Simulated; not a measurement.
**Quasi-harmonic thermodynamics of GaAs (F-43m)**

Aim: the lattice, expansion, heat capacity and bulk modulus of GaAs as it warms.

Measurements to reproduce:
- volume expansion coefficient 16.2 1e-6/K, heat capacity C_P per formula unit 46.8 J/mol/K and bulk modulus 74.8 GPa near room temperature (given in “High-Throughput Prediction of Finite-Temperature Properties using the Quasi-Harmonic Approximation”, 2016, arXiv:1603.06924)

Calculated with an electronic-structure code; DFT r2SCAN, scalar-relativistic, plane waves, PAW.

**1. Starting point**

Symmetry: F-43m, No. 216, cubic system. The conventional cell has a = 5.654 Å, b = 5.654 Å, c = 5.654 Å, α = 90.00°, β = 90.00°, γ = 90.00°. Nearest to Ga lie 4 As at 2.45 Å. Nearest to As lie 4 Ga at 2.45 Å. Farther neighbours are not listed.

**2. Probe on a coarse mesh**

A cheap single point shows whether the cell is a metal or an insulator and how far it is from rest; that sets the k-mesh and the occupations of what follows.

Contents of input.yaml:

```yaml
crystal:
  lattice:
    - [0.0, 2.82685, 2.82685]
    - [2.82685, 0.0, 2.82685]
    - [2.82685, 2.82685, 0.0]
  atoms:
    - { symbol: Ga, position: [0.0, 0.0, 0.0] }
    - { symbol: As, position: [0.25, 0.25, 0.25] }
kpoints:
  mp_grid: { grid: [6, 6, 6] }
hamiltonian:
  xc: r2scan
scf:
  occupations: { method: gaussian, width: 0.1 }
  lower_state_search: "off"
output:
  forces: true
  stress: true
  eigenvalues: true
```

Run with:

```sh
$ dft run input.yaml --threads 8 --pin off --max-ram 16384MiB --backend cpu --events-out ev --progress --plain --runs-dir out
```

Numbers of over 12 decimals in the logs are rounded to 6 here.

The log of the run:

```text
Engine: dft, aarch64-unknown-linux-gnu
Pseudopotentials: kind: paw
Pseudopotential: Ga, paw, valence charge 13, recommended cutoff 500 eV (meta_gga), Ga.paw
Pseudopotential: As, paw, valence charge 15, recommended cutoff 500 eV (meta_gga), As.paw
Functional definition: r2SCAN
  parameter k0 = 0.174
  parameter k1 = 0.065
  parameter a1 = 4.9479
  exchange = r2scan_x(k0 = k0, k1 = k1, a1 = a1)
  correlation = r2scan_c
Crystal: 2 atoms, lattice volume = 45.179 Å³
Basis set: ecut = 500 eV, 1139 PW (Γ), exchange–correlation on 120×120×120 points (64 copies of the dense FFT grid, shifted against one another)
Bands: 18, of which v1, the nominal top of the filled ones, is band 14 counted from 1 (13 counted from 0)
Symmetry: 24 space group operations
Space group: F-43m (ITA 216), of the structure as read, at distance tolerance 3.6e-5 Å
k-points: 16 of 216 (time reversal used)
Non-local potential: Ga, projectors of the file, l = 0: 2, l = 1: 2, l = 2: 3, l = 3: 1
Non-local potential: As, projectors of the file, l = 0: 2, l = 1: 2, l = 2: 3, l = 3: 1
PAW form: soft (Blöchl's): semilocal exchange-correlation on the pseudo side does not see the compensation charge
PAW frozen core: Ga, regenerated for the run's functional (the file was generated under x = pbe(κ = 0.804, μ = 0.219515), c = pbe(β = 0.066725))
PAW frozen core: As, regenerated for the run's functional (the file was generated under x = pbe(κ = 0.804, μ = 0.219515), c = pbe(β = 0.066725))
PAW one-centre angular grid: Ga, 590 points (default); XC on 160 Gauss nodes
PAW one-centre angular grid: As, 590 points (default); XC on 160 Gauss nodes
Initial density: superposition of atomic densities (neutral atoms: chi_scale 0, normalization atom), corrected by the library's trained network
Initial wavefunctions: pseudopotential atomic-orbital guess
Functional: x = r2scan, c = r2scan; τ floored in thin density (d = 2e-4 eV/Å³)
SCF iter   1: F=-8655.724368 eV  HF=-8655.727031 eV  |F-HF|=2.66e-3  |Δ(HF+E_count)|=         —  Δρ=8.17e-3  dr2=1.11e-2  dr2_τ=4.54e-3  ethr=1.77e-3  ⟨swp⟩=5.3  Hψ=1453  notcnv=0
preconditioner: auto → none  [insulator: Δε(μ)=0.949 eV  Ē_g=16.340 eV  σ=0.100 eV  W_gap=1.00  n_scr=14 (ndim 8)  ℏωp=23.4 eV  f_vac=0.090  D(μ)=0.00/eV (n_scr^D=0)  ε∞_Penn≈3.1]
SCF iter   2: F=-8655.735644 eV  HF=-8655.737157 eV  |F-HF|=1.51e-3  |Δ(HF+E_count)|=   1.01e-2  Δρ=1.75e-3  dr2=1.44e-3  dr2_τ=3.64e-5  ethr=3.96e-5  ⟨swp⟩=2.0  Hψ=768  notcnv=0
SCF iter   3: F=-8655.736970 eV  HF=-8655.736814 eV  |F-HF|=1.57e-4  |Δ(HF+E_count)|=   3.43e-4  Δρ=1.59e-3  dr2=4.10e-4  dr2_τ=3.80e-6  ethr=5.15e-6  ⟨swp⟩=2.0  Hψ=496  notcnv=0
SCF iter   4: F=-8655.736974 eV  HF=-8655.737015 eV  |F-HF|=4.09e-5  |Δ(HF+E_count)|=   2.01e-4  Δρ=3.17e-4  dr2=2.97e-5  dr2_τ=5.41e-7  ethr=1.46e-6  ⟨swp⟩=2.8  Hψ=609  notcnv=0
SCF iter   5: F=-8655.737001 eV  HF=-8655.737002 eV  |F-HF|=1.02e-6  |Δ(HF+E_count)|=   1.29e-5  Δρ=5.03e-5  dr2=1.29e-6  dr2_τ=1.12e-8  ethr=1.06e-7  ⟨swp⟩=2.0  Hψ=512  notcnv=0
SCF iter   6: F=-8655.737001 eV  HF=-8655.737002 eV  |F-HF|=1.01e-7  |Δ(HF+E_count)|=   4.02e-7  Δρ=1.81e-5  dr2=2.07e-7  dr2_τ=3.01e-9  ethr=4.60e-9  ⟨swp⟩=2.0  Hψ=512  notcnv=0
SCF iter   7: F=-8655.737001 eV  HF=-8655.737001 eV  |F-HF|=7.90e-9  |Δ(HF+E_count)|=   3.29e-8  Δρ=4.74e-6  dr2=1.50e-8  dr2_τ=4.74e-11  ethr=3.57e-10  ⟨swp⟩=5.0  Hψ=1122  notcnv=0
SCF 1 converged in 7 iterations: F = -8655.737001 eV  dr2 = 1.50e-8
  greatest PAW one-centre occupation: 0.999 electrons in one spin orbital (limit 2), on the As atom at site 1 (counted from 0), in its partial waves of l = 2
SCF converged after 7 iterations
Free energy (F): -8655.737001 eV
Harris-Foulkes:  -8655.737001 eV  (|F-HF|=7.90e-9)
Internal energy: -8655.737001 eV  (E = F + TS)
E sigma→0 (E₀):  -8655.737001 eV
Fermi energy:    8.456645 eV
--- Per-component energies (eV) ---
  E_band       = -330.920185
  E_kinetic    = 218.671287
  E_local      = -3919.476370  (includes V_loc(G=0)·N_el)
  E_nonlocal   = -242.824240
  E_hartree    = 1977.471158
  E_xc         = -136.632310
  E_vxc        = -143.941045  (∫ρ·V_xc dr)
  E_paw        = -3852.108222  (= ΣΔE_a)
  E_vpaw       = -205.799932  (= ΣTr[D̂ρ^β])
  E_aug_tail   = -0.000041  (compensation charges beyond the density's cutoff)
  E_vtau       = 7.508162  (kinetic-family band-sum trace: ∫τ·v_τ [+ j·A + Jᵃ·Aᵃ] dr)
  E_ewald      = -2698.727786
  E_core_change = -2.110478  (= ΣΔE_core)
  E_smearing   = -0.000000  (= −TS)
  E_closure    = -0.000000  (closes the sum)
  Σ components = -8655.737001   (vs F -8655.737001, Δ=0.00e0)
--- Forces (eV/Å), atoms counted from 1 ---
  atom   1  Ga     0.00000000    -0.00000000     0.00000000
  atom   2  As    -0.00000000    -0.00000000    -0.00000000
  max |Σ_I F_I| component: 1.71e-16 eV/Å
--- Stress (GPa, compression-positive) ---
        0.495783       0.000000      -0.000000
       -0.000000       0.495783       0.000000
       -0.000000       0.000000       0.495783
  P = ⅓ Tr σ = 0.4958 GPa (4.958 kbar)
--- Band table (eV; the first three rows and the last of 16) ---
  k-point 0: bands = [... 10 lower, -5.2640, 7.9439, 7.9439, 7.9439, 8.9588, 11.9901, 11.9901, 11.9901]
  k-point 1: bands = [... 10 lower, -4.9261, 5.2519, 7.5519, 7.5519, 9.9696, 12.5595, 12.5595, 13.0529]
  k-point 2: bands = [... 10 lower, -4.0571, 2.4522, 6.9835, 6.9835, 9.5370, 12.9988, 12.9988, 15.7434]
  k-point 15: bands = [... 10 lower, -2.5902, 1.0982, 4.4949, 4.6497, 11.5587, 11.7496, 15.5940, 15.8847]
```

It took 1.3 s on 8 threads of Arm Neoverse N1, shared host; peak memory 0.46 GiB.

In the SCF lines HF is the Harris–Foulkes energy and dr2 the Hartree energy of the density residual, in eV; the loop may stop once dr2 is under the threshold and the program's other checks hold. Hψ counts applications of the Hamiltonian.

Numbers from this step:

```
pressure          : 0.4958 GPa
gap on the k-mesh : 1.015 eV
volume per atom   : 22.59 Å³/atom
```

The start is under 0.50 GPa at this level and looks like an insulator or semiconductor on this mesh.

**3. Finding the static equilibrium**

The vibrations must be taken about the equilibrium of this functional, not about the starting cell, so the structure is relaxed.

input.yaml, the sections that differ from step 2:

```yaml
kpoints:
  mp_grid: { grid: [8, 8, 8] }
scf:
  occupations: { method: gaussian, width: 0.02 }
  lower_state_search: "off"
output:
  forces: true
  stress: true
  eigenvalues: true
  write_density: true
  write_potential: true
  elf: true
  volumetric_format: npy
relax:
  adjacent_minimum: "off"
  f_tol: 0.005
  max_steps: 80
  cell: { stress_tol: 0.05 }
# crystal, hamiltonian: as in step 2
```

The log of the run:

```text
[...]
Crystal: 2 atoms, lattice volume = 45.179 Å³
Basis set: ecut = 500 eV, 1139 PW (Γ), exchange–correlation on 120×120×120 points (64 copies of the dense FFT grid, shifted against one another)
Bands: 18, of which v1, the nominal top of the filled ones, is band 14 counted from 1 (13 counted from 0)
Symmetry: 24 space group operations
[...]
k-points: 29 of 512 (time reversal used)
[...]
SCF iter   1: F=-8655.740874 eV  HF=-8655.744271 eV  |F-HF|=3.40e-3  |Δ(HF+E_count)|=         —  Δρ=7.97e-3  dr2=1.08e-2  dr2_τ=4.44e-3  ethr=1.77e-3  ⟨swp⟩=6.0  Hψ=2593  notcnv=0
[...]
SCF iter   6: F=-8655.753949 eV  HF=-8655.753949 eV  |F-HF|=5.18e-9  |Δ(HF+E_count)|=   4.38e-7  Δρ=1.12e-5  dr2=5.31e-8  dr2_τ=1.78e-9  ethr=3.57e-10  ⟨swp⟩=6.1  Hψ=3317  notcnv=0
SCF 1 converged in 6 iterations: F = -8655.753949 eV  dr2 = 5.31e-8
[...]
relax step   1: F+E_penalty+E_count = -8655.75394944 eV  Δ(F+E_penalty+E_count) = +0.000e0 eV  max|allowed force component| = 1.087e-16 eV/Å  Δτ_max = 0.0000 Å  P = +0.498 GPa  Ω = 45.179 Å³  (6 SCF iters, dr2 threshold 1.00e-7 eV, accepted)
Crystal: 2 atoms, lattice volume = 45.444 Å³
[...]
iter 1 solved again at ethr=1.25e-7 eV; its pass at ethr=3.10e-3 eV (dr2=3.50e-5 eV) is discarded
[...]
SCF iter   4: F=-8655.754349 eV  HF=-8655.754349 eV  |F-HF|=5.93e-8  |Δ(HF+E_count)|=   3.33e-7  Δρ=2.36e-5  dr2=1.84e-7  dr2_τ=3.70e-9  ethr=7.14e-10  ⟨swp⟩=6.8  Hψ=3291  notcnv=0
SCF 2 converged in 4 iterations: F = -8655.754349 eV  dr2 = 1.84e-7
relax step   2: F+E_penalty+E_count = -8655.75434881 eV  Δ(F+E_penalty+E_count) = -3.994e-4 eV  max|allowed force component| = 2.631e-17 eV/Å  Δτ_max = 0.0000 Å  P = +0.066 GPa  Ω = 45.444 Å³  energy of the carried Pulay correction = -6.471e-5 eV  (4 SCF iters, dr2 threshold 2.00e-7 eV, accepted)
Crystal: 2 atoms, lattice volume = 45.484 Å³
[...]
SCF iter   4: F=-8655.754347 eV  HF=-8655.754347 eV  |F-HF|=3.58e-9  |Δ(HF+E_count)|=   7.42e-9  Δρ=3.84e-6  dr2=2.97e-9  dr2_τ=1.07e-10  ethr=3.89e-11  ⟨swp⟩=5.0  Hψ=2925  notcnv=0
SCF 3 converged in 4 iterations: F = -8655.754347 eV  dr2 = 2.97e-9
relax step   3: F+E_penalty+E_count = -8655.75434745 eV  Δ(F+E_penalty+E_count) = +1.358e-6 eV  max|allowed force component| = 2.467e-17 eV/Å  Δτ_max = 0.0000 Å  P = +0.001 GPa  Ω = 45.484 Å³  energy of the carried Pulay correction = -7.462e-5 eV  (4 SCF iters, dr2 threshold 1.09e-8 eV, accepted)
[...]
SCF iter   1: F=-8655.754426 eV  HF=-8655.754426 eV  |F-HF|=8.00e-9  |Δ(HF+E_count)|=         —  Δρ=1.02e-5  dr2=1.87e-8  dr2_τ=6.28e-9  ethr=2.37e-7  ⟨swp⟩=3.0  Hψ=3957  notcnv=0
eigensolver tolerance schedule: the retry pair's looser diagonalisation over-reported the residual by 3550.45 of it (diagonalisation noise at 0.37 of the residual, at the tolerance the schedule requests for it); recorded, not acted on — ethr = c·dr2/N_el stays at c = 1.0e-1
[...]
SCF iter   2: F=-8655.754427 eV  HF=-8655.754427 eV  |F-HF|=1.25e-9  |Δ(HF+E_count)|=   1.09e-6  Δρ=6.59e-6  dr2=8.46e-9  dr2_τ=2.15e-10  ethr=6.68e-11  ⟨swp⟩=2.0  Hψ=914  notcnv=0
[...]
SCF iter   5: F=-8655.754427 eV  HF=-8655.754427 eV  |F-HF|=1.82e-12  |Δ(HF+E_count)|=  9.09e-12  Δρ=9.41e-8  dr2=2.31e-12  dr2_τ=6.22e-14  ethr=1.00e-12  ⟨swp⟩=5.0  Hψ=2136  notcnv=0
SCF 4 converged in 5 iterations: F = -8655.754427 eV  dr2 = 2.31e-12
relax step   4: F+E_penalty+E_count = -8655.75442749 eV  Δ(F+E_penalty+E_count) = -8.004e-5 eV  max|allowed force component| = 3.556e-17 eV/Å  Δτ_max = 0.0000 Å  P = +0.002 GPa  Ω = 45.484 Å³  stress off target by 2.29e-3 GPa  SCF on the basis re-selected at this cell (its energy is not comparable with the rows above)  (5 SCF iters)
basis re-selected at this cell: Δ(F+E_penalty+E_count) = -8.004e-5 eV, ΔP = +0.001 GPa vs the last step (what re-selecting the basis moved, of the pressure what is left beyond the Pulay correction that the steps carried, after the strain that the cell walked since its last selection, with what the two solves' SCF thresholds leave and, on support functions, any second-order correction that the steps lacked; it is no m [...]
SCF converged after 5 iterations
Free energy (F): -8655.754427 eV
[...]
Internal energy: -8655.754427 eV  (E = F + TS)
E sigma→0 (E₀):  -8655.754427 eV
Fermi energy:    8.327357 eV
[...]
--- Stress (GPa, compression-positive) ---
        0.002293      -0.000000       0.000000
       -0.000000       0.002293       0.000000
       -0.000000       0.000000       0.002293
  P = ⅓ Tr σ = 0.0023 GPa (0.023 kbar)
--- Band table (eV; the first three rows and the last of 29) ---
  k-point 0: bands = [... 10 lower, -5.3121, 7.8464, 7.8464, 7.8464, 8.8079, 11.8941, 11.8941, 11.8941]
  k-point 1: bands = [... 10 lower, -5.1214, 5.9375, 7.6065, 7.6065, 9.7992, 12.2523, 12.2523, 12.4085]
  k-point 2: bands = [... 10 lower, -4.5904, 3.6718, 7.1525, 7.1525, 9.6572, 12.7920, 12.7920, 14.2767]
  k-point 28: bands = [... 10 lower, -2.6566, 1.0875, 4.2364, 4.4443, 12.8468, 12.9122, 13.7417, 14.3348]
--- Relaxed structure (3 steps of the walk, 3 accepted, 1 SCFs on fresh bases) ---
  F+E_penalty+E_count = -8655.75442749 eV   max|allowed force component| = 3.556e-17 eV/Å   (the final SCF, on the basis selected at the relaxed cell)
  cell:  # Å, volume = 45.4845 Å³
    - [0, 2.833204, 2.833204]
    - [2.833204, 0, 2.833204]
    - [2.833204, 2.833204, 0]
  atoms:
    - { symbol: Ga, position: [0, 0, 0] }
    - { symbol: As, position: [0.25, 0.25, 0.25] }
```

It took 6 s on 8 threads; peak memory 0.52 GiB.

The steps of the relaxation:

| step | energy less that of the first step (eV) | largest force component (eV/Å) | pressure (GPa) | volume (Å³) |
| --- | --- | --- | --- | --- |
| 1 | 0.0000 | 0.0000 | 0.50 | 45.18 |
| 2 | -0.0004 | 0.0000 | 0.07 | 45.44 |
| 3 | -0.0004 | 0.0000 | 0.00 | 45.48 |
| 4* | -0.0005 | 0.0000 | 0.00 | 45.48 |

Relaxation steps marked * repeat the geometry before them on a plane-wave basis chosen anew for their cell, so energy and pressure can jump there.

The run keeps the 24 symmetry operations that it works with, so distortions that break them were not tested.

| conventional cell, symmetrised | before | after | change |
| --- | --- | --- | --- |
| a (Å) | 5.654 | 5.666 | +0.2 % |
| b (Å) | 5.654 | 5.666 | +0.2 % |
| c (Å) | 5.654 | 5.666 | +0.2 % |
| volume (Å³/atom) | 22.59 | 22.74 | +0.7 % |

Final coordinates:

```xyz
2
Lattice="0.0000 2.8332 2.8332 2.8332 0.0000 2.8332 2.8332 2.8332 0.0000" Properties=species:S:1:pos:R:3 pbc="T T T"
Ga    0.0000    0.0000    0.0000
As    1.4166    1.4166    1.4166
```

Numbers from this step:

```
pressure          : 0.002293 GPa
gap on the k-mesh : 0.9615 eV
volume per atom   : 22.74 Å³/atom
```

Valence density in the ac plane of a cell with a along [110], b along [-110] and c along [001] of the cube at fractional y = 0.000, with atoms of Ga and As within 0.2 Å of it. It is the smooth field of the valence electrons, not physical close to the nuclei.

Ten steps, logarithmic in the rise over the least value, from '0' (0 e/Å³) to '9' (34 e/Å³), each cell a mean:
```
8521111113785211111137
3212233212332122332123
1112576321111125763211
0013798411000137984110
0012576310000125763100
0001233100000012331000
0000111000000001110000
0000000000000000000000
0000000000000000000000
0000000000000000000000
0000000000000000000000
0000000000000000000000
2100000001121000000011
6310000012563100000125
9621000014896210000148
```
Columns run along a (8.0 Å), rows up along c (5.7 Å), edges of the conventional cell, whose origin can differ from the input's. Atoms in or near the plane, at fractional coordinates: Ga at (0.50, 0.00), Ga at (0.00, 0.00), As at (0.75, 0.75), As at (0.25, 0.75).

Electrostatic potential energy in the ac plane of a cell with a along [110], b along [-110] and c along [001] of the cube at fractional y = 0.000, with atoms of Ga and As within 0.2 Å of it. With pseudopotentials it is smooth inside the atoms' cores, unlike the true potential.

Ten even steps from '_' (-14 eV) to '@' (12 eV), each cell a mean:
```
____--##########++________--##########++____
__::++**--::::==**--..__::++**--::::==**--..
++**##--==%%##::++##**++**##--==%%##::++##**
%%%%##::##@@@@--++%%%%%%%%##::##@@@@--++%%%%
@@@@##--++@@##::**%%@@@@@@##--++@@##::**%%@@
@@@@%%**--::::==%%@@@@@@@@%%**--::::==%%@@@@
@@@@@@%%##**##%%@@@@@@@@@@@@%%##**##%%@@@@@@
@@@@@@@@@@@@@@@@@@@@@@@@@@@@@@@@@@@@@@@@@@@@
@@@@@@@@@@@@@@@@@@@@@@@@@@@@@@@@@@@@@@@@@@@@
@@@@@@@@@@@@@@@@@@@@@@@@@@@@@@@@@@@@@@@@@@@@
@@@@@@@@@@@@@@@@@@@@@@@@@@@@@@@@@@@@@@@@@@@@
%%%%@@@@@@@@@@@@@@%%%%%%%%@@@@@@@@@@@@@@%%%%
--==##%%@@@@@@@@%%**----==##%%@@@@@@@@%%**--
____==%%@@@@@@%%**::______==%%@@@@@@%%**::__
____::##@@@@@@%%++________::##@@@@@@%%++____
```
Columns run along a (8.0 Å; values clipped at the 3rd and 97th percentile), rows up along c (5.7 Å), edges of the conventional cell, whose origin can differ from the input's. Atoms in or near the plane, at fractional coordinates: Ga at (0.50, 0.00), Ga at (0.00, 0.00), As at (0.75, 0.75), As at (0.25, 0.75).

ELF in the ac plane of a cell with a along [110], b along [-110] and c along [001] of the cube at fractional y = 0.000, with atoms of Ga and As within 0.2 Å of it. It is the smooth field of the valence electrons, not physical close to the nuclei.

Ten even steps from '_' (0.01) to '@' (0.75), each cell a mean:
```
__..==##@@%%%%%%++::____..==##@@%%%%%%++::__
::--**@@@@##%%@@%%==::::--**@@@@##%%@@%%==::
--++@@@@**--==%%@@##==--++@@@@**--==%%@@##==
--**%%%%==::::**@@##==--**%%%%==::::**@@##==
..==####++--==####++::..==####++--==####++::
__::++##########**--____::++##########**--__
____::++##%%%%**==..______::++##%%%%**==..__
______::==++++--..__________::==++++--..____
________......________________......________
____________________________________________
::..______________....::..______________....
----::__________..::------::__________..::--
----::..______..::--------::..______..::----
..::--::::....::--::....::--::::....::--::..
....--==++++++++--::__....--==++++++++--::__
```
Columns run along a (8.0 Å), rows up along c (5.7 Å), edges of the conventional cell, whose origin can differ from the input's. Atoms in or near the plane, at fractional coordinates: Ga at (0.50, 0.00), Ga at (0.00, 0.00), As at (0.75, 0.75), As at (0.25, 0.75).

The relaxation ends with a pressure of 0.00 GPa.

**4. Tight relaxation**

The thresholds are tightened for a last relaxation ahead of the phonons, and where mesh or smearing change with them the cell follows.

Contents of input.yaml:

```yaml
crystal:
  lattice:
    - [0.0, 2.8332037366, 2.8332037366]
    - [2.8332037366, 0.0, 2.8332037366]
    - [2.8332037366, 2.8332037366, 0.0]
  atoms:
    - { symbol: Ga, position: [0.0, 0.0, 0.0] }
    - { symbol: As, position: [0.25, 0.25, 0.25] }
kpoints:
  mp_grid: { grid: [8, 8, 8] }
hamiltonian:
  xc: r2scan
scf:
  occupations: { method: fixed }
  lower_state_search: "off"
output:
  forces: true
  stress: true
  eigenvalues: true
relax:
  adjacent_minimum: "off"
  f_tol: 0.001
  max_steps: 60
  cell: { stress_tol: 0.01 }
```

The log of the run:

```text
[...]
Crystal: 2 atoms, lattice volume = 45.484 Å³
Basis set: ecut = 500 eV, 1139 PW (Γ), exchange–correlation on 120×120×120 points (64 copies of the dense FFT grid, shifted against one another)
Bands: 18, of which v1, the nominal top of the filled ones, is band 14 counted from 1 (13 counted from 0)
Symmetry: 24 space group operations
[...]
k-point 28: bands = [... 10 lower, -2.6566, 1.0875, 4.2364, 4.4443, 12.8468, 12.9122, 13.7417, 14.3348]
--- Relaxed structure (1 steps of the walk, 1 accepted, 1 SCFs on fresh bases) ---
[...]
cell:  # Å, volume = 45.4845 Å³
    - [0.0, 2.8332037366, 2.8332037366]
    - [2.8332037366, 0.0, 2.8332037366]
    - [2.8332037366, 2.8332037366, 0.0]
  atoms:
    - { symbol: Ga, position: [0.0, 0.0, 0.0] }
    - { symbol: As, position: [0.250000, 0.250000, 0.250000] }
[key lines of the parts left out:]
SCF converged after 6 iterations
Free energy (F): -8655.754427 eV
Fermi energy:    7.846400 eV
P = ⅓ Tr σ = 0.0023 GPa (0.023 kbar)
```

Elapsed: 3.5 s, on 8 threads; peak memory 0.51 GiB; 23 s of CPU time.

Little changed from the start: no atom moved by 0.005 Å and no cell edge by 0.1 %.

This step gave:

```yaml
pressure: 0.002295 GPa
```

The residual pressure is 0.0023 GPa, small enough for phonons.

(Continued in part 2 of 2.)

[Logs are printed without paths, hosts, clocks, repeated set-up lines and the standing remarks that a program may print on its own settings, such as how far it seeks lower states.]

[Hosts, paths, dates, database ids (printed as entryN), source tags and the programs' standing remarks are cut or masked in the printed files.]

[A step with changed settings may run another functional than the one named; its input shows which.]

[Pressures of single members of a volume series are the stress at the run's cutoff; with an incomplete basis they can lie off −dE/dV of the same runs, and they are not shown converged.]
